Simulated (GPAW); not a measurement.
Consider KAgF3 (Cmmm).

```
Ag K F
1.0
     3.09300   -3.13500    0.00000
     3.09300    3.13500    0.00000
     0.00000    0.00000    4.15000
Ag K F
1 1 3
Cartesian
  3.0930 0.0000 0.0000
  0.0000 0.0000 2.0750
  3.0930 0.0000 2.0750
  1.5465 1.5675 0.0000
  1.5465 -1.5675 0.0000
```

Absorber: atom 3, with 2 Ag at 2.08 Å (linear, site symmetry mmm). Method: GPAW, PBE, excited-electron core hole (neutral cell), 10-atom cell with 6.1 Å between holes, 5×5×5 k points, dipole transitions, Gaussian full width 0.9 eV up to 4 eV, rising linearly to 3.5 eV at 25 eV.

Question: Predict the near-edge structure at the F K edge.

Main maxima up to 24 eV above the zero (height): 0.1 eV (0.60), 6.3 eV (2.20) and 17.3 eV (1.56). A K edge sees empty p states on the absorber. The total-energy difference is 691.78 eV. One term is added: -9.97 eV, since the hole is spin-paired here and a spin-polarised one costs that much less in the free atom (computed apart). The photon energy is then 681.81 eV. The functional leaves an error of a few eV in such absolute values.

The F K spectrum (energy from the lowest empty level; intensity scaled to a mean of 1 over the first 20 eV; polarised curves are means over the symmetry-equivalent atoms):

```tsv
E (eV)	isotropic	ε ∥ x	ε ∥ y	ε ∥ z
-2.0	0.00	0.00	0.00	0.00
-1.5	0.00	0.00	0.00	0.00
-1.0	0.01	0.00	0.00	0.04
-0.5	0.20	0.00	0.00	0.61
0.0	0.59	0.00	0.00	1.75
0.5	0.34	0.00	0.00	1.01
1.0	0.04	0.00	0.00	0.12
1.5	0.01	0.00	0.00	0.01
2.0	0.03	0.02	0.02	0.05
2.5	0.09	0.05	0.05	0.16
3.0	0.19	0.10	0.10	0.35
3.5	0.27	0.14	0.13	0.54
4.0	0.56	0.24	0.24	1.20
4.5	1.01	0.40	0.40	2.21
5.0	1.47	0.76	0.77	2.86
5.5	1.82	1.52	1.55	2.38
6.0	2.13	2.36	2.41	1.61
6.5	2.16	2.62	2.63	1.24
7.0	1.91	2.24	2.14	1.34
7.5	1.68	1.63	1.50	1.90
8.0	1.56	1.18	1.10	2.40
8.5	1.50	1.01	0.99	2.50
9.0	1.43	1.04	1.02	2.23
9.5	1.30	1.12	1.09	1.69
10.0	1.11	1.09	1.07	1.17
10.5	0.96	0.97	0.97	0.94
11.0	0.93	0.86	0.86	1.07
11.5	0.94	0.73	0.72	1.36
12.0	0.89	0.57	0.56	1.54
12.5	0.77	0.43	0.43	1.46
13.0	0.63	0.35	0.37	1.19
13.5	0.53	0.34	0.37	0.89
14.0	0.50	0.39	0.44	0.67
14.5	0.56	0.54	0.61	0.53
15.0	0.72	0.80	0.91	0.45
15.5	0.95	1.16	1.30	0.40
16.0	1.21	1.55	1.70	0.39
16.5	1.42	1.87	1.99	0.42
17.0	1.54	2.05	2.11	0.48
17.5	1.55	2.06	2.04	0.54
18.0	1.44	1.91	1.81	0.59
18.5	1.25	1.64	1.51	0.60
19.0	1.04	1.33	1.20	0.58
19.5	0.84	1.05	0.95	0.53
20.0	0.70	0.84	0.78	0.48
20.5	0.62	0.73	0.69	0.43
21.0	0.59	0.69	0.67	0.42
21.5	0.62	0.72	0.70	0.45
22.0	0.70	0.79	0.78	0.53
22.5	0.80	0.90	0.88	0.64
23.0	0.93	1.02	0.99	0.77
23.5	1.06	1.16	1.12	0.91
24.0	1.20	1.30	1.24	1.05
24.5	1.31	1.41	1.36	1.17
25.0	1.40	1.50	1.45	1.26
25.5	1.46	1.55	1.52	1.32
26.0	1.48	1.56	1.56	1.33
26.5	1.48	1.55	1.57	1.32
27.0	1.46	1.52	1.57	1.30
27.5	1.45	1.48	1.57	1.29
28.0	1.45	1.45	1.56	1.34
28.5	1.46	1.42	1.54	1.44
29.0	1.50	1.39	1.50	1.60
29.5	1.54	1.35	1.45	1.81
30.0	1.58	1.31	1.39	2.04
30.5	1.61	1.26	1.31	2.25
31.0	1.62	1.21	1.25	2.41
31.5	1.62	1.18	1.20	2.48
32.0	1.59	1.16	1.17	2.44
```

The primitive cell holds an odd number of electrons, so a spin-paired run has to come out metallic; that is right for a metal, but some such compounds are magnetic or distorted insulators. The crystal has 2 inequivalent F sites and not all are shown here, while a measurement adds them all. The holes are only 6.1 Å apart, so the shape is probably not converged with cell size; no larger cell was run here. The mesh is coarse (0.29 Å⁻¹ between points), so small maxima may be mesh ripples. Lifetime broadening is put in by hand, and intensities beyond about 20 eV depend on it and on the partial waves. The structure is a published determination, not relaxed.

What the underlying runs cost (GPAW, PBE, KAgF3, cutoff 500 eV), all on 4 MPI ranks of Intel Xeon Platinum 8488C (Sapphire Rapids), shared host:

| run | atoms | k-mesh | spectrum's k-mesh | empty bands | core hole | wall time |
| --- | --- | --- | --- | --- | --- | --- |
| SCF | 5 | 6×6×6 | – | – | – | 15 s |
| core-level spectrum | 10 | 4×4×4 | 5×5×5 | 99 | XCH | 66 s |

[Banner, clock and machine lines of the logs are left out without a mark of their own.]

[Logs are printed without paths, hosts, clocks, repeated set-up lines and the standing remarks that a program may print on its own settings, such as how far it seeks lower states.]

[Hosts, paths, dates, database ids (printed as entryN), source tags and the programs' standing remarks are cut or masked in the printed files.]

[Lists of maxima count a maximum above −3 eV only where it reaches 4 % of the highest in the window and stands out from its surroundings by 2 % of it (1.5 % where it reaches 55 %); shoulders and weaker maxima are passed over, and of the rest the first, up to two pre-edge ones and the few strongest are named.]
